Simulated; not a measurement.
Consider VH2 (Fm-3m), space group Fm-3m.

It takes space group Fm-3m (No. 225, cubic). Conventional cell: a = 4.122 Å, b = 4.122 Å, c = 4.122 Å, α = 90.00°, β = 90.00°, γ = 90.00°. Nearest to V lie 8 H at 1.78 Å. Nearest to H lie 4 V at 1.78 Å. Farther neighbours are not listed.

```xyz
3
Lattice="0.0000 2.0610 2.0610 2.0610 0.0000 2.0610 2.0610 2.0610 0.0000" Properties=species:S:1:pos:R:3 pbc="T T T"
V     0.0000    0.0000    0.0000
H     1.0305    1.0305    1.0305
H     3.0915    3.0915    3.0915
```

Level of theory: DFT PBEsol, scalar-relativistic, plane waves, PAW; PAW set soft_1. Run with cutoff 420 eV, 20×20×20 k-mesh, 4×4×4 q-mesh, Methfessel-Paxton occupations, smearing width 0.2 eV, volume 0.97 of the rest volume, PAW set soft 1. This run has no spin polarisation, although V can carry a moment. With no gap, or one that is small against the smearing, the frequencies hang on the k mesh and the smearing, most of all near Kohn anomalies. The phonon runs are without spin polarisation, although the cell has an odd electron count. The PAW files were made for PBE and serve the other functionals too.

Phonopy on the run's constants, 21x21x21 mesh, Gaussian sigma 11.2 cm-1. Interpolated from a 4×4×4 q mesh.

**Question.** Give the partial phonon density of states against wavenumber at this level of theory.

The top quarter of the spectrum is 99 % motion of H, the lightest element. Distinct peaks of the partial phonon density of states (H) stand at 1314 and 1452 cm⁻¹; the one at 1452 cm⁻¹ is strongest.

The partial phonon density of states has structure finer than the step of the table below, so its rows give means over 50 cm⁻¹, whole bins alone (the curve runs from -10 to 1561 cm⁻¹). Peaks (cm⁻¹: height): H 1313.6: 0.0309, 1451.9: 0.0520; V 217.2: 0.0268, 276.5: 0.0236.

Partial phonon density of states against wavenumber; means over each step; values in 1/cm⁻¹/cell:

```csv
wavenumber (cm⁻¹),H,V
50,2.1e-5,5.2e-4
100,7.8e-5,0.00208
150,2.0e-4,0.00602
200,4.7e-4,0.0196
250,2.6e-4,0.0181
300,6.6e-5,0.0124
350,8.0e-8,1.7e-4
400,0,0
450,0,0
500,0,0
550,0,0
600,0,0
650,0,0
700,0,0
750,0,0
800,0,0
850,0,0
900,0,0
950,0,0
1000,0,0
1050,0,0
1100,0,0
1150,0,0
1200,1.3e-6,0
1250,0.00266,9.1e-5
1300,0.0221,4.2e-4
1350,0.0245,2.6e-4
1400,0.0222,1.2e-4
1450,0.0398,1.8e-4
1500,0.00762,1.3e-5
```

Run time: 6.6 min on 4 threads of Arm Neoverse V1, shared host (DFPT phonons, PBEsol, VH2, 3 atoms, k-mesh 20×20×20, cutoff 420 eV, q-mesh 4×4×4).

[Logs are printed without paths, hosts, clocks, repeated set-up lines and the standing remarks that a program may print on its own settings, such as how far it seeks lower states.]

[Hosts, paths, dates, database ids (printed as entryN), source tags and the programs' standing remarks are cut or masked in the printed files.]
